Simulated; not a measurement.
# NaF (Fm-3m): V_F, q = +1

Wanted: the geometry of V_F at charge +1 in NaF (Fm-3m), and the states that it brings. We take a cell of 54 host atoms with 1 F taken out.

Calculated with an electronic-structure code; plane-wave PAW DFT, PBEsol, HSE06 and PBE0 form with 0.526 exact exchange; relaxation and single points of a defect supercell at fixed charge in a uniform background.

**1. Starting point**

The cell holds 53 atoms: 27 Na and 26 F. Its edges and angles: a = 9.816 Å, b = 9.816 Å, c = 9.816 Å, α = 60.0°, β = 60.0°, γ = 60.0°. It derives from NaF (space group Fm-3m). Nearest the centre at fractional (0.500, 0.500, 0.500): Na50 at 2.31 Å, Na46 at 2.31 Å, Na28 at 2.31 Å, Na44 at 2.31 Å, Na34 at 2.31 Å, Na32 at 2.31 Å, F26 at 3.27 Å, F43 at 3.27 Å. The cell carries charge +1.

As a file:

```xyz
53
Lattice="0.0000 6.9412 6.9412 6.9412 0.0000 6.9412 6.9412 6.9412 0.0000" Properties=species:S:1:pos:R:3 pbc="T T T"
Na    0.0000    0.0000    0.0000
F     2.3138    2.3138    2.3138
Na    2.3137    2.3137    0.0000
F     4.6275    4.6275    2.3138
Na    4.6275    4.6275    0.0000
F     6.9412    6.9412    2.3138
Na    2.3137    0.0000    2.3137
F     4.6275    2.3138    4.6275
Na    4.6274    2.3137    2.3137
F     6.9412    4.6275    4.6275
Na    6.9412    4.6275    2.3137
F     9.2550    6.9412    4.6275
Na    4.6275    0.0000    4.6275
F     6.9412    2.3138    6.9412
Na    6.9412    2.3137    4.6275
F     9.2550    4.6275    6.9412
Na    9.2550    4.6275    4.6275
F    11.5687    6.9412    6.9412
Na    0.0000    2.3137    2.3137
F     2.3138    4.6275    4.6275
Na    2.3137    4.6274    2.3137
F     4.6275    6.9412    4.6275
Na    4.6275    6.9412    2.3137
F     6.9412    9.2550    4.6275
Na    2.3137    2.3137    4.6274
F     4.6275    4.6275    6.9412
Na    4.6274    4.6274    4.6274
Na    6.9412    6.9412    4.6274
F     9.2550    9.2550    6.9412
Na    4.6275    2.3137    6.9412
F     6.9412    4.6275    9.2550
Na    6.9412    4.6274    6.9412
F     9.2550    6.9412    9.2550
Na    9.2550    6.9412    6.9412
F    11.5687    9.2550    9.2550
Na    0.0000    4.6275    4.6275
F     2.3138    6.9412    6.9412
Na    2.3137    6.9412    4.6275
F     4.6275    9.2550    6.9412
Na    4.6275    9.2550    4.6275
F     6.9412   11.5687    6.9412
Na    2.3137    4.6275    6.9412
F     4.6275    6.9412    9.2550
Na    4.6274    6.9412    6.9412
F     6.9412    9.2550    9.2550
Na    6.9412    9.2550    6.9412
F     9.2550   11.5687    9.2550
Na    4.6275    4.6275    9.2550
F     6.9412    6.9412   11.5687
Na    6.9412    6.9412    9.2550
F     9.2550    9.2550   11.5687
Na    9.2550    9.2550    9.2550
F    11.5687   11.5687   11.5687
```

Known beforehand: the electronic dielectric constant, 1.90, and the static one, 5.29, computed on the host (DFPT, PBEsol).

The cell's shortest repeat is 9.8 Å.

**2. Geometry, PBEsol**

Each atom starts 0.05 Å or so off its site in a random direction: a symmetric start keeps its symmetry, and would miss off-centre moves and Jahn–Teller distortions. Forces are taken at one point at (¼, ¼, ¼). The cell holds 1 electron fewer than the neutral one, with a uniform background that keeps it neutral on the whole.

qp1.relax/input.yaml

```yaml
crystal:
  lattice:
    - [0.0, 2.31374787, 2.31374787]
    - [2.31374787, 0.0, 2.31374787]
    - [2.31374787, 2.31374787, 0.0]
  atoms:
    - { symbol: Na, position: [0.0, 0.0, 0.0] }
    - { symbol: F, position: [0.5, 0.5, 0.5] }
  supercell: [3, 3, 3]
  defects: [{ vacancy: 27 }]
total_charge: 1
basis:
  ecutwfc: 420
  xc_grid: 2
hamiltonian:
  xc: pbesol
kpoints:
  mp_grid: { grid: [1, 1, 1], shift: [0.25, 0.25, 0.25] }
scf:
  occupations: { method: fixed }
  max_iter: 60
output:
  forces: true
  charged_corrections:
    epsilon: 1.9
    static_epsilon: 5.29
    defect_position: [0.5, 0.5, 0.5]
relax:
  f_tol: 0.02
  max_steps: 60
  random_displacement: { amplitude: 0.05, seed: 2499 }
checkpoint:
  write: "../qp1.relax.run"
  compress: false
  write_wavefunctions: true
  write_every: 100000
```

On the command line:

```sh
dft run input.yaml --threads 32 --pin off --max-ram 84787MiB --backend cuda --events-out ev --progress --plain --runs-dir out --max-vram 78GiB
```

Numbers of over 12 decimals in the logs are rounded to 6 here.

Output:

```text
[... repeated set-up lines and file paths are left out, and long positions are rounded to six places ...]
Engine: dft, aarch64-unknown-linux-gnu
Pseudopotentials: kind: paw
Pseudopotential: Na, paw, valence charge 9, recommended cutoff 420 eV (normal), Na.paw
Pseudopotential: F, paw, valence charge 7, recommended cutoff 420 eV (normal), F.paw
Functional definition: PBEsol
  exchange = pbesol_x
  correlation = pbesol_c
device memory: the entry about to start is reckoned to put 3.2 GiB on a device that reports 176.7 GiB free (of which the cap on the GPU budget leaves the run 78.0 GiB)
GPU FFT provider: cuFFT
GPU libraries: cuBLAS 13.8.1, cuFFT 12.4.0, cuSOLVER 12.3.2
GPU matrix products: emulated (plane waves: as basis.precision tells), large ones in fixed point in workspaces of 1.00 GiB
Crystal: 53 atoms, lattice volume = 668.870 Å³
Basis set: ecut = 420 eV, 13107 PW (Γ), exchange–correlation on 144×144×144 points (8 copies of the dense FFT grid, shifted against one another)
Bands: 265, of which v1, the nominal top of the filled ones, is band 212 counted from 1 (211 counted from 0)
Symmetry: 1 space group operations
k-points: 1
Non-local potential: Na, projectors of the file, l = 0: 3, l = 1: 2, l = 2: 1
Non-local potential: F, projectors of the file, l = 0: 2, l = 1: 2, l = 2: 1
PAW form: soft (Blöchl's): semilocal exchange-correlation on the pseudo side does not see the compensation charge
PAW frozen core: Na, regenerated for the run's functional, and the local potential with it (the file was generated under x = pbe(κ = 0.804, μ = 0.219515), c = pbe(β = 0.066725))
PAW frozen core: F, regenerated for the run's functional, and the local potential with it (the file was generated under x = pbe(κ = 0.804, μ = 0.219515), c = pbe(β = 0.066725))
PAW one-centre angular grid: Na, 110 points (default); XC on 64 Gauss nodes
PAW one-centre angular grid: F, 110 points (default); XC on 64 Gauss nodes
Initial density: superposition of atomic densities (neutral atoms scaled as one to the charged cell's electrons: chi_scale 0, normalization atom), corrected by the library's trained network
Initial wavefunctions: pseudopotential atomic-orbital guess
GPU buffer pool allocated for 373248 grid points (all kernels)
GPU transforms: local potential and band sums: pruned to the plane-wave sphere, on 72×72×72
Functional: x = pbesol(κ = 0.804, μ = 0.123457), c = pbesol(β = 0.046)
SCF iter   1: F=—  HF=-60732.061272 eV  |Δ(HF+E_count)|=         —  Δρ=7.17e-3  dr2=4.92e-1  Hψ=772
preconditioner: auto → Resta (q_TF=auto, 2.529 Å⁻¹)  ε∞=2.4  [insulator: Δε(μ)=4.412 eV  Ē_g=23.129 eV  n_scr=168 (ndim 8)  ℏωp=27.6 eV  f_vac=0.121  ε∞_Penn≈2.4]
SCF iter   2: F=—  HF=-60731.924840 eV  |Δ(HF+E_count)|=   1.36e-1  Δρ=2.63e-3  dr2=1.49e-1  Hψ=340
SCF iter   3: F=—  HF=-60731.900997 eV  |Δ(HF+E_count)|=   2.38e-2  Δρ=1.81e-3  dr2=4.48e-2  Hψ=403
SCF iter   4: F=—  HF=-60731.905370 eV  |Δ(HF+E_count)|=   4.37e-3  Δρ=3.50e-4  dr2=1.43e-3  Hψ=406
SCF iter   5: F=—  HF=-60731.906577 eV  |Δ(HF+E_count)|=   1.21e-3  Δρ=2.63e-4  dr2=2.75e-4  Hψ=454
SCF iter   6: F=—  HF=-60731.906634 eV  |Δ(HF+E_count)|=   5.67e-5  Δρ=8.15e-5  dr2=3.50e-5  Hψ=405
SCF iter   7: F=-60731.906655 eV  HF=-60731.906650 eV  |Δ(HF+E_count)|=   1.61e-5  Δρ=3.07e-5  dr2=4.11e-6  Hψ=696
SCF 1 converged in 7 iterations: F = -60731.906655 eV  dr2 = 4.11e-6
  greatest PAW one-centre occupation: 0.999 electrons in one spin orbital (limit 2), on the Na atom at site 4 (counted from 0), in its partial waves of l = 0
relax step   1: F+E_penalty+E_count = -60731.90665546 eV  Δ(F+E_penalty+E_count) = +0.000e0 eV  max|allowed force component| = 1.233e0 eV/Å  Δτ_max = 0.0000 Å  (7 SCF iters, dr2 threshold 1.00e-5 eV, accepted)
[... the SCF cycles and remarks between the steps are left out from here to the last step ...]
relax step   2: F+E_penalty+E_count = -60732.84165324 eV  Δ(F+E_penalty+E_count) = -9.350e-1 eV  max|allowed force component| = 3.017e-1 eV/Å  Δτ_max = 0.1949 Å  (6 SCF iters, dr2 threshold 9.50e-5 eV, accepted)
relax step   3: F+E_penalty+E_count = -60732.99064313 eV  Δ(F+E_penalty+E_count) = -1.490e-1 eV  max|allowed force component| = 8.456e-3 eV/Å  Δτ_max = 0.0568 Å  (7 SCF iters, dr2 threshold 5.69e-6 eV, accepted)
iter 1 solved again at ethr=1.91e-10 eV; its pass at ethr=3.10e-3 eV (dr2=8.09e-7 eV) is discarded
SCF iter   1: F=—  HF=-60732.990661 eV  |Δ(HF+E_count)|=         —  Δρ=1.39e-5  dr2=8.53e-7  Hψ=657
SCF iter   2: F=—  HF=-60732.990643 eV  |Δ(HF+E_count)|=   1.74e-5  Δρ=8.22e-6  dr2=2.99e-7  Hψ=429
SCF iter   3: F=-60732.990643 eV  HF=-60732.990643 eV  |Δ(HF+E_count)|=   2.23e-8  Δρ=3.20e-6  dr2=7.09e-8  Hψ=692
SCF 4 converged in 3 iterations: F = -60732.990643 eV  dr2 = 7.09e-8
relax step   4: F+E_penalty+E_count = -60732.99064330 eV  Δ(F+E_penalty+E_count) = -1.771e-7 eV  max|allowed force component| = 8.418e-3 eV/Å  Δτ_max = 0.0000 Å  (3 SCF iters, accepted)
NSCF: frozen V_eff on 1 k-points
the search or the solves at the SCF's close seem to have found levels that the self-consistency loop had missed (the run counts 2). By its estimate they hold under 1e-12 electrons; where the run keeps them, the occupations were computed again with them
SCF converged after 3 iterations
Free energy (F): -60732.990643 eV
Harris-Foulkes:  -60732.990643 eV  (|F-HF|=5.16e-8)
Internal energy: -60732.990643 eV  (E = F + TS)
E sigma→0 (E₀):  -60732.990643 eV
Fermi energy:    0.909209 eV
--- Per-component energies (eV) ---
  E_band       = -6260.211985
  E_kinetic    = 8656.344438
  E_local      = -46043.475787  (includes V_loc(G=0)·N_el)
  E_nonlocal   = 5050.047409
  E_hartree    = 16420.266796
  E_xc         = -3103.355167
  E_vxc        = -4006.322217  (∫ρ·V_xc dr)
  E_paw        = -11875.298232  (= ΣΔE_a)
  E_vpaw       = -2757.389146  (= ΣTr[D̂ρ^β])
  E_aug_tail   = 0.051893  (compensation charges beyond the density's cutoff)
  E_ewald      = -29840.152234
  E_core_change = 2.580240  (= ΣΔE_core)
  E_smearing   = -0.000000  (= −TS)
  E_closure    = 0.000000  (closes the sum)
  E_deformation_potential = 12.852904  (in the stress; not in F)
  Σ components = -60732.990643   (vs F -60732.990643, Δ=0.00e0)
--- Forces (eV/Å), atoms counted from 1 ---
  atom   1  Na    -0.00177323     0.00183183     0.00073052
  atom   2  F      0.00316355     0.00312601     0.00495225
  [... 4 atoms left out ...]
  [... 47 more lines of this table ...]
  max |Σ_I F_I| component: 7.18e-5 eV/Å
--- Charged-cell corrections in eV (Makov–Payne, q = +1.000 e, ε = 5.290) ---
  F (periodic)     = -60732.990643  (uncorrected; the corrections below are reported, never added to it)
  E_corr1          = +0.449495  (monopole, q²α_M/2εL)
  F Makov-Payne    = -60732.541148  (F + E_corr1; no measured alignment; for a localised charge, not one spread in a band: unchecked)
  no potential alignment in this run, which stands beside a crystal: run the host's input off dft write-host-input, and read the two finished runs by dft place-levels (neither reads a slab, a wire or a sheet, whose cell leaves a vacuum)
--- Band table (eV) ---
  k-point 0: bands = ["-46.0940", "-46.0924", "-46.0921", "-46.0919", "-46.0911", "-46.0905", "-45.7829", "-45.7795", "-45.7791", [... rest cut ...]
--- Relaxed structure (4 steps of the walk, 4 accepted, 0 SCFs on fresh bases) ---
  F+E_penalty+E_count = -60732.99064330 eV   max|allowed force component| = 8.418e-3 eV/Å
  atoms:
    - { symbol: Na, position: [0.000230, 0.000270, -0.000696] }
    - { symbol: F, position: [0.166712, 0.166564, 0.165725] }
    [... 4 atoms left out ...]
  [... 47 more lines of this table ...]
```

It took 2.1 s on 1 × NVIDIA GB200 with 32 threads of Arm Neoverse V2, shared host; peak memory 1.3 GiB.

Step by step:

| step | energy less that of the first step (eV) | largest force component (eV/Å) |
| --- | --- | --- |
| 1 | 0.0000 | 1.2327 |
| 2 | -0.9350 | 0.3017 |
| 3 | -1.0840 | 0.0085 |
| 4 | -1.0840 | 0.0084 |

The atoms that moved most (Å, from the sites as typed, ahead of the random displacement, the mean shift of all atoms taken out):

| atom | dx | dy | dz | length |
| --- | --- | --- | --- | --- |
| Na46 | 0.000 | 0.189 | 0.000 | 0.189 |
| Na44 | -0.188 | -0.001 | 0.000 | 0.188 |
| Na34 | 0.188 | -0.001 | 0.000 | 0.188 |
| Na28 | -0.001 | -0.001 | -0.188 | 0.188 |
| Na32 | 0.001 | -0.188 | 0.000 | 0.188 |
| Na50 | 0.000 | 0.001 | 0.188 | 0.188 |
| F31 | -0.001 | 0.049 | -0.048 | 0.069 |
| F39 | 0.048 | -0.048 | -0.001 | 0.068 |

The largest force component ends at 0.0084 eV/Å, within the tolerance of 0.02 eV/Å. The energy fell by 1.08 eV, counted from the randomly displaced start.

The atoms nearest to the centre after the run:

| atom | distance (Å) |
| --- | --- |
| Na28 | 2.498 |
| Na34 | 2.499 |
| Na46 | 2.500 |
| Na32 | 2.505 |
| Na50 | 2.505 |
| Na44 | 2.506 |
| F12 | 3.199 |
| F29 | 3.199 |
| F24 | 3.200 |
| F10 | 3.204 |
| F39 | 3.204 |
| F33 | 3.204 |
| F22 | 3.205 |
| F16 | 3.205 |
| F45 | 3.206 |
| F31 | 3.208 |

**3. Geometry, HSE06**

A change of functional changes the forces, most of all where a carrier localises, so the structure is relaxed again under HSE06.

The sampling is now the zone centre alone.

qp1.hrelax/input.yaml

```yaml
crystal:
  checkpoint: "../qp1.relax.run"
  host: checkpoint
total_charge: 1
basis:
  ecutwfc: 420
  xc_grid: 2
hamiltonian:
  xc: hse06
kpoints:
  mp_grid: { grid: [1, 1, 1] }
scf:
  occupations: { method: fixed }
  max_iter: 60
output:
  forces: true
  charged_corrections:
    epsilon: 1.9
    static_epsilon: 5.29
    defect_position: [0.5, 0.5, 0.5]
relax:
  f_tol: 0.03
  max_steps: 40
  escape_saddle: false
checkpoint:
  read: "../qp1.relax.run"
  write: "../qp1.hrelax.run"
  compress: false
  write_wavefunctions: true
  write_every: 100000
```

Output:

```text
[...]
Warning: checkpoint.read: hamiltonian.xc differs: saved pbesol, current hse06; the SCF iterates under this deck's functional from the saved state
crystal.checkpoint: the structure is that of <dir>, a `relax` run, at its step 4: its result, under pbesol at a charge of 1 e; 53 atoms read, 0 with a starting moment; this deck's functional is hse06; crystal.structure_sha256 for this input is
exact exchange: scf.exx.singularity resolves to wigner_seitz, which cuts the screened interaction at the faces of the exchange supercell's Wigner-Seitz cell, so that each pair interacts once, at the shortest of its separations (the periodic images that this [...]
[...]
davidson cushion auto → on  (no smearing: the cushion is to keep the highest requested band from converging to the state above it; pin scf.eigensolver.cushion to override)
[...]
GPU FFT provider: cuFFT
GPU libraries: cuBLAS 13.8.1, cuFFT 12.4.0, cuSOLVER 12.3.2
[...]
Crystal: 53 atoms, lattice volume = 668.870 Å³
Basis set: ecut = 420 eV, 13107 PW (Γ), exchange–correlation on 144×144×144 points (8 copies of the dense FFT grid, shifted against one another)
Bands: 265, of which v1, the nominal top of the filled ones, is band 212 counted from 1 (211 counted from 0)
Symmetry: 1 space group operations
[...]
k-points: 1
[...]
GPU buffer pool allocated for 373248 grid points (all kernels)
[...]
SCF iter   7: F=-61224.456245 eV  HF=-61224.456245 eV  |Δ(HF+E_count)|=   4.22e-7  Δρ=2.13e-6  dr2=1.26e-8  Hψ=865
SCF 1 converged in 7 iterations: F = -61224.456245 eV  dr2 = 1.26e-8
[...]
Exchange kernel: α = 0.2500, screened, ω = 0.2079 Å⁻¹, Wigner–Seitz truncation, v(0) = 847.1960 eV·Å³, q-mesh 1×1×1, nearest image of the exchange supercell L = 9.82 Å, pair-density grid 40×40×40, without the augmentation charges, whose exchange is taken in [...]
Frozen-core exchange: fock
[...]
SCF iter   7: F=-61224.941842 eV  HF=-61224.941846 eV  |Δ(HF+E_count)|=   1.79e-4  Δρ=3.30e-5  dr2=1.63e-5  Hψ=850
SCF 2 stopped early in 7 iterations: F = -61224.941842 eV  dr2 = 1.63e-5
  Residual-converged pass: ⟨swp⟩=3.0  Hψ=659  notcnv=0  max |occ|·‖R‖ = 5.9e-6 eV (tolerance 6.7e-6 eV)  dr2=1.63e-5  dr2_onsite=3.51e-7  max |Δocc| = 0.0e0
hybrid outer 1: dexx = +8.911e-2 eV, tail = 1.62e-4 eV
SCF iter   1: F=—  HF=-61224.941776 eV  |Δ(HF+E_count)|=         —  Δρ=8.61e-5  dr2=3.31e-5  Hψ=661
[...]
SCF iter   4: F=-61224.941766 eV  HF=-61224.941766 eV  |Δ(HF+E_count)|=   4.61e-8  Δρ=3.42e-6  dr2=4.70e-8  Hψ=818
SCF 3 converged in 4 iterations: F = -61224.941766 eV  dr2 = 4.70e-8
[...]
hybrid outer 2: dexx = +1.670e-6 eV, tail = 1.33e-7 eV, Δε = 2.67e-3 eV (about 8.41e-5 eV left of the loop's levels), ΔF = 9.12e-4 eV/Å (tail 2.36e-4)
relax step   1: F+E_penalty+E_count = -61224.94176653 eV  Δ(F+E_penalty+E_count) = +0.000e0 eV  max|allowed force component| = 1.891e-2 eV/Å  Δτ_max = 0.0000 Å  (18 SCF iters, accepted)
hybrid SCF converged: 2 outer / 11 inner (+7 warm-up), last move |dexx| = 1.67e-6 eV, tail = 1.33e-7 eV
Stability not checked: this state was not tested for a lower state beside it, because the functional holds exact exchange (a hybrid, or Hartree-Fock), whose exchange loop this test does not read (fock_operator; see scf.lower_state_search)
Free energy (F): -61224.941767 eV
[...]
Internal energy: -61224.941767 eV  (E = F + TS)
E sigma→0 (E₀):  -61224.941767 eV
Fermi energy:    -0.663216 eV
[...]
--- Forces (eV/Å), atoms counted from 1 ---
  atom   1  Na    -0.00184329     0.00185548     0.00077547
  atom   2  F      0.00378694     0.00373842     0.00560472
  [... 4 atoms left out ...]
  [... 47 more lines of this table ...]
  max |Σ_I F_I| component: 3.71e-4 eV/Å
--- Charged-cell corrections in eV (Makov–Payne, q = +1.000 e, ε = 5.290) ---
[...]
E_corr1          = +0.449495  (monopole, q²α_M/2εL)
[...]
--- Band table (eV) ---
[...]
guard bands above this table: 25 of the run's 265 bands. The solve was not asked for them (output.publish_guard_bands: true or output.eigenvalues: true publishes all)
--- Relaxed structure (1 steps of the walk, 1 accepted, 0 SCFs on fresh bases) ---
  F+E_penalty+E_count = -61224.94176653 eV   max|allowed force component| = 1.891e-2 eV/Å
  atoms:
    - { symbol: Na, position: [0.000230, 0.000270, -0.000696] }
    - { symbol: F, position: [0.166712, 0.166564, 0.165725] }
    [... 4 atoms left out ...]
  [... 47 more lines of this table ...]
```

Run time: 3 s. Hardware: 1 × NVIDIA GB200 with 32 threads; peak memory 1.4 GiB.

Hardly anything moved in the relaxation; the energy changed by under 0.2 meV an atom.

The largest force component ends at 0.0189 eV/Å, within the tolerance of 0.03 eV/Å.

(Continued in part 2 of 2.)

[Logs are printed without paths, hosts, clocks, repeated set-up lines and the standing remarks that a program may print on its own settings, such as how far it seeks lower states.]

[Hosts, paths, dates, database ids (printed as entryN), source tags and the programs' standing remarks are cut or masked in the printed files.]

[A defect's name tells the site on which it was built; relaxed atoms can leave that site.]

[For some hosts the program warned that the k-mesh of the response run may be too coarse for force constants and the static dielectric constant; such warnings are not shown here.]
